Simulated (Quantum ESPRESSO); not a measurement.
# NaF (Fm-3m): a volume series of phonon spectra, part 4 of 8

Aim: how the vibrations of NaF shift with volume, and the expansion that follows.

Measurements to reproduce:
- volume expansion coefficient 95.1 1e-6/K and heat capacity C_P per formula unit 46.9 J/mol/K near room temperature (given in “High-Throughput Prediction of Finite-Temperature Properties using the Quasi-Harmonic Approximation”, 2016, arXiv:1603.06924)
- volume expansion coefficient 102.6 1e-6/K near room temperature (given in “Descriptors for thermal expansion in solids”, 2017, arXiv:1701.03966)

Quantum ESPRESSO 7.5; DFT LDA, scalar-relativistic, plane waves, GBRV ultrasoft pseudopotentials.

So far. Step 3 (Finding the static equilibrium): After the last step pw.x solved the final cell once more on a basis chosen for it, which moves the energy without moving the atoms. Step 4 (Self-consistent run): On a basis chosen for the relaxed cell the pressure is -0.004 GPa, small enough for phonons.

## (5) Born charges and dielectric tensor

In a polar crystal the Born charges and ε∞ give the long-range dipole term that a finite supercell misses. They are those of this k-mesh and were not tested on a denser one; where the gap is small they converge slowly, and the LO modes with them.

ph.in reads:

```
phonons
&INPUTPH
  prefix = 'x'
  outdir = './tmp'
  fildyn = 'x.dyn'
  tr2_ph = 1.0d-18
  epsil  = .true.
/
0.000000000 0.000000000 0.000000000
```

scf.in reads:

```
&CONTROL
  calculation = 'scf'
  prefix      = 'x'
  outdir      = './tmp'
  pseudo_dir  = './pseudo'
  tprnfor     = .true.
  tstress     = .true.
/
&SYSTEM
  ibrav       = 0
  nat         = 2
  ntyp        = 2
  ecutwfc     = 45.0
  ecutrho     = 270.0
  occupations = 'fixed'
  nbnd        = 10
/
&ELECTRONS
  conv_thr         = 1.0d-12
  mixing_beta      = 0.7
  electron_maxstep = 100
/
ATOMIC_SPECIES
 Na     22.9898  Na.upf
 F      18.9984  F.upf
CELL_PARAMETERS angstrom
     0.000000000    2.261497547    2.261497547
     2.261497547    0.000000000    2.261497547
     2.261497547    2.261497547    0.000000000
ATOMIC_POSITIONS crystal
 Na     0.000000000   0.000000000   0.000000000
 F      0.500000000   0.500000000   0.500000000
K_POINTS automatic
 8 8 8 0 0 0
```

The run is started by

```bash
OMP_NUM_THREADS=1 mpirun -n 8 ph.x -nk 8 -in ph.in > ph.out
```

Output:

```text
[banner, memory and clock lines left out]
Program PHONON v.7.5

     ./tmp/x.save/

     IMPORTANT: XC functional enforced from input :
     Exchange-correlation= PZ
                           (   1   1   0   0   0   0   0)
     Any further DFT definition will be discarded
     Please, verify this is what you really want

     G-vector sticks info

     Reading collected, re-writing distributed wavefunctions in ./tmp/

     Number and degeneracy of irreps per q-point
       N         xq(1)         xq(2)         xq(3)   N irreps
       1   0.000000000   0.000000000   0.000000000       2
        3   3

     Calculation of q =    0.0000000   0.0000000   0.0000000

     phonons

     bravais-lattice index     =            0
     lattice parameter (alat)  =       6.0438  a.u.
     unit-cell volume          =     156.1043 (a.u.)^3
     number of atoms/cell      =            2
     number of atomic types    =            2
     kinetic-energy cut-off    =      45.0000  Ry
     charge density cut-off    =     270.0000  Ry
     convergence threshold     =      1.0E-18
     beta                      =       0.7000
     number of iterations used =            4
     Exchange-correlation= PZ
                           (   1   1   0   0   0   0   0)

     celldm(1)=    6.04380  celldm(2)=    0.00000  celldm(3)=    0.00000
     celldm(4)=    0.00000  celldm(5)=    0.00000  celldm(6)=    0.00000

     crystal axes: (cart. coord. in units of alat)
               a(1) = (  0.0000  0.7071  0.7071 )
               a(2) = (  0.7071  0.0000  0.7071 )
               a(3) = (  0.7071  0.7071  0.0000 )

     reciprocal axes: (cart. coord. in units 2 pi/alat)
               b(1) = ( -0.7071  0.7071  0.7071 )
               b(2) = (  0.7071 -0.7071  0.7071 )
               b(3) = (  0.7071  0.7071 -0.7071 )

     Atoms inside the unit cell:

     Cartesian axes

     site n.  atom      mass           positions (alat units)
        1  Na     22.9898   tau(    1) = (    0.00000    0.00000    0.00000  )
        2  F      18.9984   tau(    2) = (    0.70711    0.70711    0.70711  )

     Computing dynamical matrix for
                    q = (   0.0000000   0.0000000   0.0000000 )

     49 Sym.Ops. (with q -> -q+G )

     G cutoff =  249.8182  (  11647 G-vectors)     FFT grid: ( 32, 32, 32)
     G cutoff =  166.5454  (   6375 G-vectors)  smooth grid: ( 25, 25, 25)
     number of k points=    29
                       cart. coord. in units 2pi/alat
        k(    1) = (   0.0000000   0.0000000   0.0000000), wk =   0.0039062
        k(    2) = (   0.0883883   0.0883883  -0.0883883), wk =   0.0312500
        k(    3) = (   0.1767767   0.1767767  -0.1767767), wk =   0.0312500
        k(    4) = (   0.2651650   0.2651650  -0.2651650), wk =   0.0312500
        k(    5) = (  -0.3535534  -0.3535534   0.3535534), wk =   0.0156250
        k(    6) = (   0.1767767   0.0000000   0.0000000), wk =   0.0234375
        k(    7) = (   0.2651650   0.0883883  -0.0883883), wk =   0.0937500
        k(    8) = (   0.3535534   0.1767767  -0.1767767), wk =   0.0937500
        k(    9) = (  -0.2651650  -0.4419417   0.4419417), wk =   0.0937500
        k(   10) = (  -0.1767767  -0.3535534   0.3535534), wk =   0.0937500
        k(   11) = (  -0.0883883  -0.2651650   0.2651650), wk =   0.0937500
        k(   12) = (   0.0000000  -0.1767767   0.1767767), wk =   0.0468750
        k(   13) = (   0.3535534   0.0000000   0.0000000), wk =   0.0234375
        k(   14) = (   0.4419417   0.0883883  -0.0883883), wk =   0.0937500
        k(   15) = (  -0.1767767  -0.5303301   0.5303301), wk =   0.0937500
        k(   16) = (  -0.0883883  -0.4419417   0.4419417), wk =   0.0937500
[...]
k(   22) = (   0.3535534   0.1767767   0.0000000), wk =   0.0937500
        k(   23) = (  -0.2651650  -0.4419417   0.6187184), wk =   0.1875000
        k(   24) = (  -0.1767767  -0.3535534   0.5303301), wk =   0.0937500
        k(   25) = (  -0.1767767  -0.5303301   0.7071068), wk =   0.0937500
        k(   26) = (  -0.0883883  -0.4419417   0.6187184), wk =   0.1875000
        k(   27) = (   0.0000000  -0.3535534   0.5303301), wk =   0.0937500
        k(   28) = (  -0.7071068   0.1767767  -0.0000000), wk =   0.0468750
        k(   29) = (  -0.7071068   0.3535534   0.0000000), wk =   0.0234375

     PseudoPot. # 1 for Na read from file:
     ./pseudo/Na.upf
     Pseudo is Ultrasoft, Zval =  9.0
     Using radial grid of  819 points,  5 beta functions with:
                l(1) =   0
                l(2) =   0
                l(3) =   1
                l(4) =   1
                l(5) =   2
     Q(r) pseudized with  8 coefficients,  rinner =    1.250   1.250   1.250
                                                       1.250   1.250

     PseudoPot. # 2 for F  read from file:
     ./pseudo/F.upf
     Pseudo is Ultrasoft, Zval =  7.0
     Using radial grid of  799 points,  4 beta functions with:
                l(1) =   0
                l(2) =   0
                l(3) =   1
                l(4) =   1
     Q(r) pseudized with  8 coefficients,  rinner =    0.950   0.950   0.950

     Mode symmetry, O_h (m-3m)  point group:

     Electric field:
     Dielectric constant
     Born effective charges as d Force / d E

     Atomic displacements:
     There are    2 irreducible representations

     Representation     1      3 modes -  To be done

     Representation     2      3 modes -  To be done

     Alpha used in Ewald sum =   2.7000

     Electric Fields Calculation

      thresh= 1.000E-02 alpha_mix =  0.700 |ddv_scf|^2 =  1.118E-08

      thresh= 1.058E-05 alpha_mix =  0.700 |ddv_scf|^2 =  2.618E-10

      thresh= 1.618E-06 alpha_mix =  0.700 |ddv_scf|^2 =  9.061E-12

      thresh= 3.010E-07 alpha_mix =  0.700 |ddv_scf|^2 =  7.069E-14

      thresh= 2.659E-08 alpha_mix =  0.700 |ddv_scf|^2 =  4.928E-17

      thresh= 7.020E-10 alpha_mix =  0.700 |ddv_scf|^2 =  5.961E-19

     End of electric fields calculation

          Dielectric constant in cartesian axis

          (       1.926883465       0.000000000       0.000000000 )
          (       0.000000000       1.926883465       0.000000000 )
          (      -0.000000000       0.000000000       1.926883465 )

          Effective charges (d Force / dE) in cartesian axis without acoustic sum rule applied (asr)

           atom    1  Na    Mean Z*:        1.00083
      Ex  (        1.00083        0.00000        0.00000 )
      Ey  (        0.00000        1.00083        0.00000 )
      Ez  (        0.00000        0.00000        1.00083 )
           atom    2  F     Mean Z*:       -0.99743
      Ex  (       -0.99743        0.00000        0.00000 )
      Ey  (        0.00000       -0.99743        0.00000 )
      Ez  (        0.00000        0.00000       -0.99743 )

          Effective charges Sum: Mean:        0.00340
              0.00340        0.00000        0.00000
              0.00000        0.00340        0.00000
              0.00000        0.00000        0.00340

          Effective charges (d Force / dE) in cartesian axis with asr applied:
           atom    1  Na    Mean Z*:        0.99913
      E*x (        0.99913       -0.00000       -0.00000 )
      E*y (       -0.00000        0.99913        0.00000 )
      E*z (        0.00000       -0.00000        0.99913 )
           atom    2  F     Mean Z*:       -0.99913
      E*x (       -0.99913        0.00000        0.00000 )
      E*y (        0.00000       -0.99913       -0.00000 )
      E*z (       -0.00000        0.00000       -0.99913 )

     Representation #   1 modes #   1   2   3

     Self-consistent Calculation

      thresh= 1.000E-02 alpha_mix =  0.700 |ddv_scf|^2 =  2.242E-06

      thresh= 1.497E-04 alpha_mix =  0.700 |ddv_scf|^2 =  2.612E-09

      thresh= 5.111E-06 alpha_mix =  0.700 |ddv_scf|^2 =  1.383E-11

      thresh= 3.719E-07 alpha_mix =  0.700 |ddv_scf|^2 =  2.580E-13

      thresh= 5.080E-08 alpha_mix =  0.700 |ddv_scf|^2 =  1.223E-16

      thresh= 1.106E-09 alpha_mix =  0.700 |ddv_scf|^2 =  4.655E-18

      thresh= 2.158E-10 alpha_mix =  0.700 |ddv_scf|^2 =  2.373E-20

     End of self-consistent calculation

     Convergence has been achieved

     Representation #   2 modes #   4   5   6

     Self-consistent Calculation

      thresh= 1.000E-02 alpha_mix =  0.700 |ddv_scf|^2 =  4.009E-06

      thresh= 2.002E-04 alpha_mix =  0.700 |ddv_scf|^2 =  6.514E-08

      thresh= 2.552E-05 alpha_mix =  0.700 |ddv_scf|^2 =  8.026E-11

      thresh= 8.959E-07 alpha_mix =  0.700 |ddv_scf|^2 =  1.620E-12

      thresh= 1.273E-07 alpha_mix =  0.700 |ddv_scf|^2 =  1.604E-14

      thresh= 1.267E-08 alpha_mix =  0.700 |ddv_scf|^2 =  4.022E-17

      thresh= 6.342E-10 alpha_mix =  0.700 |ddv_scf|^2 =  1.637E-18

      thresh= 1.280E-10 alpha_mix =  0.700 |ddv_scf|^2 =  1.161E-21

     End of self-consistent calculation

     Convergence has been achieved

     Number of q in the star =    1
     List of q in the star:
          1   0.000000000   0.000000000   0.000000000

          Dielectric constant in cartesian axis

          (       1.926883465       0.000000000       0.000000000 )
          (       0.000000000       1.926883465       0.000000000 )
          (      -0.000000000       0.000000000       1.926883465 )

          Effective charges (d Force / dE) in cartesian axis without acoustic sum rule applied (asr)

           atom    1  Na    Mean Z*:        1.00083
      Ex  (        1.00083        0.00000        0.00000 )
      Ey  (        0.00000        1.00083        0.00000 )
      Ez  (        0.00000        0.00000        1.00083 )
           atom    2  F     Mean Z*:       -0.99743
      Ex  (       -0.99743        0.00000        0.00000 )
      Ey  (        0.00000       -0.99743        0.00000 )
      Ez  (        0.00000        0.00000       -0.99743 )

          Effective charges Sum: Mean:        0.00340
              0.00340        0.00000        0.00000
              0.00000        0.00340        0.00000
              0.00000        0.00000        0.00340

          Effective charges (d Force / dE) in cartesian axis with asr applied:
           atom    1  Na    Mean Z*:        0.99913
      E*x (        0.99913       -0.00000       -0.00000 )
      E*y (       -0.00000        0.99913        0.00000 )
      E*z (        0.00000       -0.00000        0.99913 )
           atom    2  F     Mean Z*:       -0.99913
      E*x (       -0.99913        0.00000        0.00000 )
      E*y (        0.00000       -0.99913       -0.00000 )
      E*z (       -0.00000        0.00000       -0.99913 )

     Diagonalizing the dynamical matrix

     q = (    0.000000000   0.000000000   0.000000000 )

 **************************************************************************
     freq (    1) =      -0.312087 [THz] =     -10.410111 [cm-1]
     freq (    2) =      -0.312087 [THz] =     -10.410111 [cm-1]
     freq (    3) =      -0.312087 [THz] =     -10.410111 [cm-1]
     freq (    4) =       8.317030 [THz] =     277.426260 [cm-1]
     freq (    5) =       8.317030 [THz] =     277.426260 [cm-1]
     freq (    6) =       8.317030 [THz] =     277.426260 [cm-1]
 **************************************************************************

     Mode symmetry, O_h (m-3m)  point group:

     freq (   1-   3) =        -10.4  [cm-1]   --> T_1u G_15  G_4- I
     freq (   4-   6) =        277.4  [cm-1]   --> T_1u G_15  G_4- I
```

Run time: 5.7 s. Hardware: 8 MPI ranks of AMD EPYC 9R45, shared host; 43 s of CPU time.

This step gave:

```
Γ frequencies : -10.41, -10.41, -10.41, 277.4, 277.4, 277.4 cm⁻¹ (negative: imaginary)
Γ symmetry    : T_1u G_15 G_4- I, T_1u G_15 G_4- I, T_1u G_15 G_4- I, T_1u G_15 G_4- I, T_1u G_15 G_4- I, T_1u G_15 G_4- I
```

ε∞:

```
1.93 0.00 0.00
0.00 1.93 0.00
0.00 0.00 1.93
```

Born charge (rows field, columns displacement), before the sum rule (e), principal values of the symmetric part by kind of site:

| atom | atoms with these values | low | middle | high | mean |
| --- | --- | --- | --- | --- | --- |
| Na1 | 1 | 1.00 | 1.00 | 1.00 | 1.00 |
| F2 | 1 | -1.00 | -1.00 | -1.00 | -1.00 |

In full for Na1:

```
1.00 0.00 0.00
0.00 1.00 0.00
0.00 0.00 1.00
```

The Born charges sum to zero within 0.0034 e; the rest is removed before use. Acoustic frequencies in this log differ from zero by the error of the sum rule, which ph.x does not impose.

(Continued in part 5 of 8.)

[Logs are printed without paths, hosts, clocks, repeated set-up lines and the standing remarks that a program may print on its own settings, such as how far it seeks lower states.]

[Hosts, paths, dates, database ids (printed as entryN), source tags and the programs' standing remarks are cut or masked in the printed files.]

[A step with changed settings may run another functional than the one named; its input shows which.]

[Of the runs on displaced cells, only some may be shown.]
